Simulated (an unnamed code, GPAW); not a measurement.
BN (P6_3mc):

```cif
data_structure
_symmetry_space_group_name_H-M 'P6_3mc'
_symmetry_Int_Tables_number 186
_cell_length_a 2.5360
_cell_length_b 2.5360
_cell_length_c 4.1990
_cell_angle_alpha 90.000
_cell_angle_beta 90.000
_cell_angle_gamma 120.000
_cell_volume 23.39
loop_
_atom_site_label
_atom_site_type_symbol
_atom_site_symmetry_multiplicity
_atom_site_Wyckoff_symbol
_atom_site_fract_x
_atom_site_fract_y
_atom_site_fract_z
_atom_site_occupancy
N1 N 2 b 0.33333 0.66667 0.87500 1
B1 B 2 b 0.33333 0.66667 0.50000 1
```

Question: How large are the leading components of χ(2) far below the gap, by density functional theory with PBE, without spin-orbit coupling?

Answer: By program:

| component | GPAW, PBE, without local fields, mesh 12×12×8 (pm/V) | unnamed code, PBE, with local fields (pm/V) |
| --- | --- | --- |
| xxz | 2.8 | 2.8 |
| yyz | - | 2.8 |
| zxx | 2.8 | - |
| zzz | 5.5 | 5.4 |

Sizes are given without sign; a dash marks a component that a run didn't give. The space group P6_3mc has no centre of inversion. The columns differ in physics, since local fields as a rule lower χ(2), and sums over mesh points converge slowly, so differences of tens of per cent are common.

Measured cost of this study's runs, whether or not they are used above (PBE, BN, 4 atoms), on shared hosts:

| program | run | k-mesh | cutoff | hardware | wall time |
| --- | --- | --- | --- | --- | --- |
| unnamed code | SCF and bands | 10×10×5 | 420 eV | 4 threads of Intel Xeon Platinum 8488C (Sapphire Rapids) | 0.65 s |
| unnamed code | dielectric response | 10×10×5 | 420 eV | 4 threads of Intel Xeon Platinum 8488C (Sapphire Rapids) | 62 s |

Each time is that of one step. Some steps read the files of earlier runs, which need not all be listed here.

[Logs are printed without paths, hosts, clocks, repeated set-up lines and the standing remarks that a program may print on its own settings, such as how far it seeks lower states.]
